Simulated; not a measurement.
# V_Mg-Cl_F in MgF2 (P4_2/mnm), charge −2, part 2 of 2

Wanted: the geometry of V_Mg-Cl_F at charge −2 in MgF2 (P4_2/mnm), and the states that it brings. We take a cell of 72 host atoms with 1 site emptied and Cl put on another atom's site.

Plane-wave PAW DFT, PBEsol; relaxation and single points of a defect supercell at fixed charge in a uniform background.

So far: The structure; Geometry, PBEsol.

## (3) Single point

Level of this step: plane-wave PAW DFT, PBEsol; single point of a charged defect supercell on the structure relaxed with PBEsol; PAW set soft_1.

The relaxed structure is kept and the sampling changed to a 2×2×2 shifted mesh. This run also reports how far each state near the gap is spread, and the spin density at the nuclei.

The sampling is now a 2×2×2 shifted mesh.

qm2_M2.point/input.yaml

```yaml
crystal:
  checkpoint: "../qm2_M2.relax.run"
  host: checkpoint
total_charge: -2
basis:
  ecutwfc: 420
  xc_grid: 2
hamiltonian:
  xc: pbesol
  pseudopotentials: { kind: paw, paw: { folder: soft_1 }, xc_functional: pbe }
kpoints:
  mp_grid: { grid: [2, 2, 2], shift: [0.5, 0.5, 0.5] }
magnetization:
  spin_polarized: true
  initial_magnetization: 2
  spin_locking: { lock_magnetization: hard }
scf:
  occupations: { method: fermi_dirac, width: 0.01 }
  max_iter: 60
output:
  forces: true
  eigenvalues: true
  charged_corrections:
    epsilon: [2.03, 2.03, 2.06]
    static_epsilon: [5.73, 5.73, 4.84]
    defect_position: [0.575866, 0.575866, 0.666667]
  eigenstates: { localisation: true }
  populations: true
  efg: {}
checkpoint:
  read: "../qm2_M2.relax.run"
  write: "../qm2_M2.point.run"
  compress: false
  write_wavefunctions: false
  write_every: 100000
```

Run with:

```
$ dft run input.yaml --threads 4 --pin off --max-ram 15073MiB --backend cpu --events-out ev --progress --plain --runs-dir out
```

Numbers of over 12 decimals in the logs are rounded to 6 here.

The program printed:

```text
[...]
crystal.checkpoint: the structure is that of <dir>, a `relax` run, at its step 7: its result, under pbesol at a charge of -2 e; 71 atoms read, 0 with a starting moment; crystal.structure_sha256 for this input is
[...]
Crystal: 71 atoms, lattice volume = 791.292 Å³
Basis set: ecut = 420 eV, 15483 PW (Γ), exchange–correlation on 128×128×128 points (8 copies of the dense FFT grid, shifted against one another)
Bands: 356, of which v1, the nominal top of the filled ones, is band 284 counted from 1 (283 counted from 0)
Symmetry: 1 space group operations
[...]
k-points: 4 of 8 (time reversal used)
[...]
Stability of the state it starts from, as read at its close in the collinear treatment: not read negative (Ritz values of 1 − χ₀K, real part plus size of imaginary part, from 1.0 to 1.2, by its mixing steps under no symmetry); [...]
Starting moments: Σ|m| = 2 μB on 71 of 71 sites; this step starts from the density that it was given
[...]
iter 1 solved again at ethr=6.85e-8 eV; its pass at ethr=3.10e-3 eV (dr2=3.89e-4 eV) is discarded
[...]
SCF iter   8: F=-82755.354440 eV  HF=-82755.354440 eV  |F-HF|=4.80e-10  |Δ(HF+E_count)|=   1.35e-9  Δρ=4.56e-7 (↑1.86e-7 ↓4.56e-7)  dr2=2.14e-9  dr2_m=3.29e-10  M=2.000 μB ∫|m|=2.041 μB  ethr=1.57e-12  ⟨swp⟩=2.5  Hψ=5160  notcnv=0
SCF 1 converged in 8 iterations: F = -82755.354440 eV  dr2 = 2.14e-9
[...]
SCF converged after 8 iterations
[...]
Magnetization: 2.0000 μB (285.0000 up, 283.0000 down)
Absolute magnetization: 2.0429 μB (∫|ρ↑−ρ↓|, with the PAW one-centre terms)
[...]
Per-site moments (μB) at R_I (Å): [(0.00346221, 0.814385), (0.00484939, 0.814739), (0.00384336, 0.814432), [... 68 left out ...]
Free energy (F): -82755.354440 eV
[...]
Internal energy: -82755.354440 eV  (E = F + TS)
E sigma→0 (E₀):  -82755.354440 eV
Entropy (-TS):   -0.000000 eV (-0.000 meV/atom)
Fermi energy:    6.527051 (↑ 10.131387, ↓ 3.336029) eV
[...]
--- Forces (eV/Å), atoms counted from 1 ---
  atom   1  Mg     0.00091706     0.00022535    -0.00101910
  atom   2  Mg     0.00257645     0.00121051    -0.00313828
  [... 12 atoms left out ...]
  atom  15  F      0.00356149     0.00366267    -0.00158287
  [... 12 atoms left out ...]
  atom  28  F      0.00061513     0.00272542     0.00429224
  [... 5 atoms left out ...]
  atom  34  F     -0.00045189     0.00311492    -0.00228284
  [... 13 atoms left out ...]
  atom  48  F     -0.00059346     0.00381122     0.00213397
  [... 5 atoms left out ...]
  atom  54  F      0.00087358     0.00337457    -0.00208299
  [... 1 atom left out ...]
  atom  56  Mg    -0.00150843     0.00000820    -0.00580969
  [... 4 atoms left out ...]
  atom  61  Mg    -0.00122932    -0.00144664    -0.00248875
  atom  62  Mg    -0.00024265    -0.00089431     0.00720911
  [... 4 atoms left out ...]
  atom  67  Mg    -0.00260969    -0.00137243    -0.00086423
  [... 2 atoms left out ...]
  atom  70  Cl    -0.02109567    -0.01872275    -0.00651186
  [... 1 atom left out ...]
  max |Σ_I F_I| component: 1.16e-5 eV/Å
--- PAW observables at the nuclei: V_zz in 10²¹ V/m², potentials from the cell's mean, atoms counted from 1 ---
  [... 28 lines on atoms farther from the defect left out ...]
  atom  15  F  V_zz =    +3.671183   η = 0.4897   by run symmetry: allowed
            electrostatic potential = -737.032484 V   contact ρ = 3115.398068 e/Å³   contact ρ_s (e/Å³): all electrons +0.211298, valence +0.220191
  [... 24 lines on atoms farther from the defect left out ...]
  atom  28  F  V_zz =    -4.881027   η = 0.5163   by run symmetry: allowed
[...]
atom  34  F  V_zz =    -4.747081   η = 0.6053   by run symmetry: allowed
[...]
atom  48  F  V_zz =    -4.701979   η = 0.6343   by run symmetry: allowed
[...]
atom  54  F  V_zz =    -4.854780   η = 0.5319   by run symmetry: allowed
[...]
atom  56  Mg V_zz =    +0.700495   η = 0.3429   by run symmetry: allowed
[...]
atom  61  Mg V_zz =    +0.840368   η = 0.0384   by run symmetry: allowed
[...]
atom  62  Mg V_zz =    +0.699056   η = 0.3442   by run symmetry: allowed
[...]
atom  67  Mg V_zz =    +0.832051   η = 0.0365   by run symmetry: allowed
[...]
atom  70  Cl V_zz =   +33.821909   η = 0.0938   by run symmetry: allowed
[...]
F Makov-Payne    = n/a  (the rows are of the electrons' constant alone; dft place-levels tells what screens the charge)
[...]
--- Band table (eV; the first three rows and the last of 8) ---
[...]
[... further k-points left out ...]
--- Löwdin populations: 71 sites ---
  site symbol       q [e]    m [muB]
     0     Mg      8.3774     0.0308
     1     Mg      8.3902     0.0441
  [... 12 atoms left out ...]
    14      F      7.7893     0.0034
  [... 12 atoms left out ...]
    27      F      7.7379     0.0805
  [... 5 atoms left out ...]
    33      F      7.7409     0.0766
  [... 13 atoms left out ...]
    47      F      7.7420     0.0752
  [... 5 atoms left out ...]
    53      F      7.7383     0.0799
  [... 1 atom left out ...]
    55     Mg      8.3634     0.0152
  [... 4 atoms left out ...]
    60     Mg      8.4143     0.0390
    61     Mg      8.3633     0.0152
  [... 4 atoms left out ...]
    66     Mg      8.4143     0.0390
  [... 2 atoms left out ...]
    69     Cl      7.1255     0.6640
  [... 1 atom left out ...]
  spilling = 0.004441 (of n_electrons = 568.000000)
```

The job ended after 3 min (4 threads of Arm Neoverse V2, shared host; peak memory 5.3 GiB; 12 min of CPU time).

Reading the cycles: dr2 is the Hartree energy of the density residual (eV), the measure of convergence; HF is the Harris–Foulkes estimate of the energy, which meets the free energy F at convergence.

Under PBEsol at a 2×2×2 shifted mesh the largest force component on this structure is 0.02 eV/Å.

States next to the filling edge at the first k-point, on the run's own zero (eigenstates.tsv). The participation number counts the atoms that a state is spread over, of 71; bands count from 0.

```
spin  band  energy (eV)  occupation  participation  largest share on  share
down   277        2.262        1.00            5.1               F34   0.36
down   278        2.348        1.00            6.2               F48   0.21
down   279        2.549        1.00            2.5               F15   0.62
down   280        2.697        1.00            1.8               F15   0.75
down   281        2.998        1.00            4.2              Cl70   0.45
down   282        3.181        1.00            3.8              Cl70   0.47
down   283        3.492        0.00            2.6              Cl70   0.61
down   284        9.645        0.00           66.8               F68   0.02
down   285       10.835        0.00           55.0               F53   0.02
down   286       10.879        0.00           51.7               F68   0.04
down   287       11.002        0.00           50.5               F57   0.05
  up   279        2.527        1.00            2.3               F15   0.65
  up   280        2.644        1.00            5.9              Cl70   0.32
  up   281        2.686        1.00            1.9               F15   0.71
  up   282        2.753        1.00            4.4              Cl70   0.43
  up   283        2.925        1.00            3.9              Cl70   0.46
  up   284        9.564        1.00           66.4               F68   0.02
  up   285       10.755        0.00           55.1               F53   0.02
  up   286       10.798        0.00           51.2               F68   0.05
  up   287       10.923        0.00           50.6               F57   0.05
  up   288       11.797        0.00           54.1               F68   0.03
  up   289       11.810        0.00           54.7               F69   0.03
```

Under PBEsol at the first k-point of a 2×2×2 shifted mesh, the highest filled state is spin up, spread over 66 of 71 atoms, and the lowest empty one, 6.07 eV below it, is spin down, spread over 3 of 71 atoms.

Valence electrons by atom (Löwdin), nearest atoms first, with the excess over far atoms of the same element, which can also hold differences between inequivalent host sites (the log counts sites from 0):

```
atom  distance from the centre (Å)  electrons  excess
Cl70                          0.41      7.125       -
 F28                          2.45      7.738  -0.044
 F34                          2.47      7.741  -0.041
 F54                          2.47      7.738  -0.044
 F48                          2.47      7.742  -0.040
Mg61                          2.84      8.414   0.031
Mg67                          2.84      8.414   0.031
 F15                          3.04      7.789   0.007
```

The largest moments in the atoms' spheres: Cl70 0.53, F28 0.07, F54 0.07, F34 0.07, F48 0.07, F69 0.01 μB.

Isotropic hyperfine couplings from the contact spin densities (Fermi contact term with core polarisation, no dipolar part), the largest:

```
atom  isotope  distance from the centre (Å)  contact spin density (e/Å³)  A (MHz)
 F68      19F                          3.53                        0.775    241.5
 F63      19F                          4.76                        0.695    216.7
 F57      19F                          4.76                        0.695    216.7
 F30      19F                          5.59                        0.638    198.9
 F46      19F                          5.60                        0.638    198.8
 F52      19F                          5.60                        0.637    198.7
 F36      19F                          5.59                        0.637    198.5
 F24      19F                          7.06                        0.589    183.6
 F40      19F                          7.07                        0.588    183.4
 F69      19F                          3.37                        0.576    179.6
```

## (4) Summary of results

* charge: −2
* total moment: 2.00 μB, locked in the input
* energy over the lowest state of this charge, uncorrected: 5.84 eV
* energy gained in the first finished relaxation of this state as set up: 4.15 eV, from the randomly displaced start
* largest displacement from the ideal sites: 0.58 Å
* atoms nearest to the centre: Cl 0.41, F 2.45, F 2.47, F 2.47, F 2.47, Mg 2.84, Mg 2.84 Å
* highest filled state at the first k-point: spin up, spread over 66 of 71 atoms
* lowest empty state at the first k-point: 6.07 eV below it, spin down, spread over 3 of 71 atoms

What this shows: At charge −2 the cell relaxes by 4.15 eV from its start (a figure that depends in part on that start) in its first finished relaxation; after the last one (PBEsol) atoms stand up to 0.58 Å from the ideal sites; at the first k-point the highest filled state is spread over 66 of 71 atoms and the lowest empty one lies 6.07 eV below it. Another run of this charge, with another spin or start, lies 5.84 eV lower under PBEsol at a 2×2×2 shifted mesh, so this is not the ground state. The energy fell by 4.149 eV from the randomly displaced start; against the sites as typed, Cl70 ends farthest off, by 0.58 Å, once the mean shift is taken out. What this leaves open: PBEsol makes the gap too small and tends to spread out bound carriers.

[Logs are printed without paths, hosts, clocks, repeated set-up lines and the standing remarks that a program may print on its own settings, such as how far it seeks lower states.]

[Hosts, paths, dates, database ids (printed as entryN), source tags and the programs' standing remarks are cut or masked in the printed files.]

[A defect's name tells the site on which it was built; relaxed atoms can leave that site.]

[For some hosts the program warned that the k-mesh of the response run may be too coarse for force constants and the static dielectric constant; such warnings are not shown here.]
